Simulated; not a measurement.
# Charge state +1 of V_Sr in SrCl2 (Fm-3m), part 2 of 2

One charge state (+1) of a vacancy in SrCl2 (Fm-3m), run in a cell of 54 host atoms with 1 Sr taken out.

Plane-wave PAW DFT, PBEsol; relaxation and single points of a defect supercell at fixed charge in a uniform background.

So far: The structure; Relaxation, PBEsol.

**3. Single point**

Level of this step: plane-wave PAW DFT, PBEsol; single point of a charged defect supercell on the structure relaxed with PBEsol.

The relaxed structure is kept and the sampling changed to a 2×2×2 shifted mesh. This run also reports how far each state near the gap is spread, and the spin density at the nuclei.

The sampling is now a 2×2×2 shifted mesh.

File qp1_M1.point/input.yaml:

```yaml
crystal:
  checkpoint: "../qp1_M1.relax.run"
  host: checkpoint
total_charge: 1
basis:
  ecutwfc: 420
  xc_grid: 2
hamiltonian:
  xc: pbesol
kpoints:
  mp_grid: { grid: [2, 2, 2], shift: [0.5, 0.5, 0.5] }
magnetization:
  spin_polarized: true
  initial_magnetization: 1
  spin_locking: { lock_magnetization: hard }
scf:
  occupations: { method: fermi_dirac, width: 0.01 }
  max_iter: 100
output:
  forces: true
  eigenvalues: true
  charged_corrections:
    epsilon: 3.02
    static_epsilon: 7.8
    defect_position: [0.5, 0.333333, 0.666667]
  eigenstates: { localisation: true }
  populations: true
  efg: {}
checkpoint:
  read: "../qp1_M1.relax.run"
  write: "../qp1_M1.point.run"
  compress: false
  write_wavefunctions: false
  write_every: 100000
```

Run with:

```sh
$ dft run input.yaml --threads 4 --pin off --max-ram 14131MiB --backend cpu --events-out ev --progress --plain --runs-dir out
```

Numbers of over 12 decimals in the logs are rounded to 6 here.

What it wrote:

```text
[...]
crystal.checkpoint: the structure is that of <dir>, a `relax` run, at its step 5: its result, under pbesol at a charge of 1 e; 53 atoms read, 0 with a starting moment; crystal.structure_sha256 for this input is
Sr: output.efg is read without spin–orbit coupling, which moves field gradients at and beside such atoms by some per cent and up to a factor of two; PAW files take it under magnetization.noncollinear and magnetization.spin_orbit
[...]
Crystal: 53 atoms, lattice volume = 1483.219 Å³
Basis set: ecut = 420 eV, 29085 PW (Γ), exchange–correlation on 144×200×200 points (8 copies of the dense FFT grid, shifted against one another)
Bands: 264, of which v1, the nominal top of the filled ones, is band 211 counted from 1 (210 counted from 0)
Symmetry: 1 space group operations
[...]
k-points: 4 of 8 (time reversal used)
[...]
Stability of the state it starts from, as read at its close in the collinear treatment: not read negative (Ritz values of 1 − χ₀K, real part plus size of imaginary part, from 0.28 to 0.43, by its mixing steps under no symmetry); [...]
Starting moments: Σ|m| = 1 μB on 53 of 53 sites; this step starts from the density that it was given
[...]
iter 1 solved again at ethr=7.34e-6 eV; its pass at ethr=3.10e-3 eV (dr2=3.09e-2 eV) is discarded
[...]
SCF iter  25: F=-97685.245839 eV  HF=-97685.245839 eV  |F-HF|=1.78e-9  |Δ(HF+E_count)|=  8.44e-10  Δρ=2.46e-7 (↑1.36e-7 ↓2.46e-7)  dr2=2.63e-9  dr2_m=2.95e-10  M=1.000 μB ∫|m|=1.689 μB  ethr=1.00e-12  ⟨swp⟩=2.0  Hψ=3616  notcnv=0
SCF 1 converged in 25 iterations: F = -97685.245839 eV  dr2 = 2.63e-9
[...]
SCF converged after 25 iterations
[...]
Magnetization: 1.0000 μB (211.0000 up, 210.0000 down)
Absolute magnetization: 1.6875 μB (∫|ρ↑−ρ↓|, with the PAW one-centre terms)
[...]
Per-site moments (μB) at R_I (Å): [(0.000230134, 1.229857), (0.00967796, 1.227205), (0.016033, 1.231785), [... 50 left out ...]
Free energy (F): -97685.245839 eV
[...]
Internal energy: -97685.234082 eV  (E = F + TS)
E sigma→0 (E₀):  -97685.239960 eV
Entropy (-TS):   -0.011757 eV (-0.222 meV/atom)
Fermi energy:    2.853186 (↑ 2.878217, ↓ 2.853186) eV
[...]
--- Forces (eV/Å), atoms counted from 1 ---
  atom   1  Sr    -0.00216388     0.00260135    -0.00974806
  atom   2  Cl     0.00514874     0.00366431     0.00849505
  [... 2 atoms left out ...]
  atom   5  Cl    -0.01749079     0.01262255     0.01242914
  [... 1 atom left out ...]
  atom   7  Sr     0.01116752     0.00140947    -0.01523742
  atom   8  Cl     0.02056436    -0.00571309     0.01756472
  [... 4 atoms left out ...]
  atom  13  Sr     0.01133708    -0.01532254     0.00291540
  atom  14  Cl     0.02163173     0.01701589    -0.00478517
  [... 3 atoms left out ...]
  atom  18  Cl     0.01199109    -0.00090730    -0.00116602
  [... 13 atoms left out ...]
  atom  32  Cl    -0.00106527     0.00599858     0.00580575
  [... 3 atoms left out ...]
  atom  36  Cl    -0.02501181    -0.01995985     0.01349825
  [... 5 atoms left out ...]
  atom  42  Cl    -0.02633636     0.01411328    -0.01951137
  [... 1 atom left out ...]
  atom  44  Cl     0.00532026    -0.01391537    -0.01334944
  [... 9 atoms left out ...]
  max |Σ_I F_I| component: 1.57e-5 eV/Å
--- PAW observables at the nuclei: V_zz in 10²¹ V/m², potentials from the cell's mean, atoms counted from 1 ---
  [... 8 lines on atoms farther from the defect left out ...]
  atom   5  Cl V_zz =    +5.733847   η = 0.1065   by run symmetry: allowed
            electrostatic potential = -1774.465395 V   contact ρ = 24018.424425 e/Å³   contact ρ_s (e/Å³): all electrons +0.095773, valence +0.157089
  [... 2 lines on atoms farther from the defect left out ...]
  atom   7  Sr V_zz =    +0.450368   η = 0.3038   by run symmetry: allowed
[...]
atom   8  Cl V_zz =    +5.818088   η = 0.0170   by run symmetry: allowed
[...]
atom  13  Sr V_zz =    +0.449659   η = 0.3111   by run symmetry: allowed
[...]
atom  14  Cl V_zz =    +5.879579   η = 0.0166   by run symmetry: allowed
[...]
atom  18  Cl V_zz =    +5.762817   η = 0.0881   by run symmetry: allowed
[...]
atom  32  Cl V_zz =    +6.805072   η = 0.0433   by run symmetry: allowed
[...]
atom  36  Cl V_zz =    +5.930340   η = 0.0134   by run symmetry: allowed
[...]
atom  42  Cl V_zz =    +5.938097   η = 0.0148   by run symmetry: allowed
[...]
atom  44  Cl V_zz =    +6.911414   η = 0.0415   by run symmetry: allowed
[...]
--- Charged-cell corrections in eV (Makov–Payne, q = +1.000 e, ε = 3.020 of the electrons, 7.800 with the ions) ---
[...]
E_corr1          = +0.586238  (monopole, q²α_M/2εL)
  F Makov-Payne    = n/a  (the rows are of the electrons' constant alone; dft place-levels tells what screens the charge)
[...]
--- Band table (eV; the first three rows and the last of 8) ---
[...]
[... further k-points left out ...]
--- Löwdin populations: 53 sites ---
  site symbol       q [e]    m [muB]
     0     Sr      8.3587    -0.0004
     1     Cl      7.6946     0.0104
  [... 2 atoms left out ...]
     4     Cl      7.5557     0.1709
  [... 1 atom left out ...]
     6     Sr      8.3571    -0.0002
     7     Cl      7.5596     0.1137
  [... 4 atoms left out ...]
    12     Sr      8.3571    -0.0002
    13     Cl      7.5585     0.1164
  [... 3 atoms left out ...]
    17     Cl      7.5574     0.1649
  [... 13 atoms left out ...]
    31     Cl      7.5540    -0.1229
  [... 3 atoms left out ...]
    35     Cl      7.5572     0.1190
  [... 5 atoms left out ...]
    41     Cl      7.5569     0.1203
  [... 1 atom left out ...]
    43     Cl      7.5510    -0.1243
  [... 9 atoms left out ...]
  spilling = 0.008244 (of n_electrons = 421.000000)
```

Run time: 7.2 min. Hardware: 4 threads of Arm Neoverse V2, shared host; peak memory 7.2 GiB.

Reading the cycles: dr2 is the Hartree energy of the density residual (eV), the measure of convergence; HF is the Harris–Foulkes estimate of the energy, which meets the free energy F at convergence.

Under PBEsol at a 2×2×2 shifted mesh the largest force component on this structure is 0.03 eV/Å.

From eigenstates.tsv, first k-point; energies on the run's zero. The participation number counts the atoms that a state is spread over, of 53; bands count from 0.

```
spin  band  energy (eV)  occupation  participation  largest share on  share
down   204        2.661        1.00           21.5              Cl32   0.10
down   205        2.700        1.00           30.2              Cl36   0.06
down   206        2.732        1.00           22.5              Cl44   0.08
down   207        2.783        1.00           12.5               Cl5   0.19
down   208        2.837        0.84           25.1              Cl42   0.07
down   209        2.840        0.78           17.9              Cl18   0.13
down   210        2.896        0.01           19.4              Cl36   0.10
down   211        2.985        0.00           16.6              Cl18   0.13
down   212        8.591        0.00           51.9              Cl21   0.02
down   213        8.773        0.00           42.3               Sr4   0.05
down   214        8.781        0.00           37.5               Sr1   0.06
  up   205        2.663        1.00           35.7              Cl44   0.05
  up   206        2.710        1.00           12.9              Cl18   0.17
  up   207        2.750        1.00           15.4              Cl44   0.16
  up   208        2.770        1.00           18.6               Cl8   0.10
  up   209        2.794        1.00           17.5              Cl32   0.15
  up   210        2.840        0.98           35.7              Cl36   0.04
  up   211        2.930        0.01           15.7              Cl32   0.15
  up   212        8.586        0.00           51.9              Cl21   0.02
  up   213        8.770        0.00           42.5               Sr4   0.05
  up   214        8.778        0.00           36.9               Sr4   0.06
  up   215        8.779        0.00           36.5              Sr22   0.06
```

Valence electrons by atom (Löwdin), nearest atoms first, with the excess over far atoms of the same element, which can also hold differences between inequivalent host sites (the log counts sites from 0):

```
atom  distance from the centre (Å)  electrons  excess
Cl18                          3.03      7.557  -0.123
 Cl5                          3.03      7.556  -0.125
Cl32                          3.04      7.554  -0.126
Cl36                          3.05      7.557  -0.123
 Cl8                          3.05      7.560  -0.121
Cl42                          3.05      7.557  -0.123
Cl44                          3.05      7.551  -0.129
Cl14                          3.05      7.558  -0.122
```

The largest moments in the atoms' spheres: Cl5 0.15, Cl18 0.15, Cl44 -0.11, Cl32 -0.11, Cl42 0.11, Cl36 0.11 μB.

Contact couplings A = (2/3) μ0 ge μB gN μN ρs / (2S h), for each element's most abundant magnetic isotope:

```
atom  isotope  distance from the centre (Å)  contact spin density (e/Å³)  A (MHz)
 Cl5     35Cl                          3.03                       0.0958      6.2
Cl18     35Cl                          3.03                       0.0941      6.1
Cl32     35Cl                          3.04                      -0.0709     -4.6
Cl44     35Cl                          3.05                      -0.0703     -4.6
Cl42     35Cl                          3.05                       0.0556      3.6
Cl36     35Cl                          3.05                       0.0548      3.6
Cl14     35Cl                          3.05                       0.0542      3.5
 Cl8     35Cl                          3.05                       0.0527      3.4
Cl52     35Cl                          5.72                       0.0195      1.3
Cl38     35Cl                          5.73                       0.0194      1.3
```

From the caveats of place-levels on the PBEsol run of this state at a 2×2×2 shifted mesh, each cut to its opening words:

- charge +1 (1 μB): it parts from the run at its places by a charge that spreads by about 3.2 Å along one vector (1.4 Å or more is wide), by its potential at epsilon 3.02, taken [...]
- charge +1 (1 μB): a band-filling correction moves a carrier to the host's band edge, which changes its energy by -0.193 eV
- charge +1 (1 μB): its alignment with the host at atomic sites is doubtful: the mean over the far sites moves by +0.0578 eV from their farther parts to their nearer, more than [...]
- charge +1 (1 μB): its moments are held at its close (magnetization.spin_locking), by a field of 0.013 eV a Bohr magneton, and its energy and levels are of the state that this [...]

**4. What came out**

- charge: +1
- total moment: 1.00 μB, locked in the input
- energy gained in the first finished relaxation of this state as set up: 0.21 eV, from the randomly displaced start
- largest displacement from the ideal sites: 0.07 Å
- atoms nearest to the centre: Cl 3.03, Cl 3.03, Cl 3.04, Cl 3.05, Cl 3.05, Cl 3.05, Cl 3.05, Cl 3.05 Å
- states at the filling edge: filled in part
- largest moment in an atom's sphere: 0.15 μB on Cl5; 1 other comes within a tenth of that

In words: At charge +1 the cell relaxes by 0.21 eV from its start (a figure that depends in part on that start) in its first finished relaxation; after the last one (PBEsol) atoms stand up to 0.07 Å from the ideal sites. place-levels (PBEsol) holds charge +1 at 1 μB (lowest) and 3 μB (0.02 eV over the lowest), and puts (+1/0) at 0.00 eV (with band filling) above the valence top, with a gap of 5.25 eV. The energy fell by 0.210 eV from the randomly displaced start; against the sites as typed, Cl44 ends farthest off, by 0.07 Å, once the mean shift is taken out. Against a neutral run at the same places, place-levels reads the difference in charge as wide (3.15 Å where it is widest against the cell, wide from 1.38 Å); the carrier so read can be that of either run. Under PBEsol at a 2×2×2 shifted mesh, some levels at the filling edge are filled in part, under a smearing of 0.01 eV. Under PBEsol at a 2×2×2 shifted mesh, the place-levels run that reads this state adds a band-filling term of -0.19 eV, which it does where it finds carriers beyond a band edge of the host. Limits: PBEsol makes the gap too small and tends to spread out bound carriers.

[Logs are printed without paths, hosts, clocks, repeated set-up lines and the standing remarks that a program may print on its own settings, such as how far it seeks lower states.]

[Hosts, paths, dates, database ids (printed as entryN), source tags and the programs' standing remarks are cut or masked in the printed files.]

[A defect's name tells the site on which it was built; relaxed atoms can leave that site.]

[For some hosts the program warned that the k-mesh of the response run may be too coarse for force constants and the static dielectric constant; such warnings are not shown here.]
